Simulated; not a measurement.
```
The energy per atom of Ti2Sn (P6_3/mmc)
1.0
     4.69200    0.00000    0.00000
    -2.34600    4.06339    0.00000
     0.00000    0.00000    5.56775
Ti Sn
4 2
Direct
  0.66667 0.33333 0.25000
  0.33333 0.66667 0.75000
  0.00000 0.00000 0.00000
  0.00000 0.00000 0.50000
  0.66667 0.33333 0.75000
  0.33333 0.66667 0.25000
# method: plane-wave PAW DFT, PBEsol; relaxation of a reference phase for chemical potentials; PAW set soft_1
# program: unnamed code
# settings: cutoff 420 eV, 10×10×7 k-mesh, smearing width 0.05 eV, PAW set soft 1
# cost: 1 run, 39 s in all on 4 threads of Arm Neoverse N1, shared host (the runs of this entry)
# formation energy from Ti (hcp) and Sn (alpha-Sn (diamond)): -0.406 eV/atom
# volume per atom, start and end: 18.19 and 17.69 Å³
# cell vectors at the end, lengths: 4.692, 4.692, 5.568 Å
```

[Logs are printed without paths, hosts, clocks, repeated set-up lines and the standing remarks that a program may print on its own settings, such as how far it seeks lower states.]

[Hosts, paths, dates, database ids (printed as entryN), source tags and the programs' standing remarks are cut or masked in the printed files.]
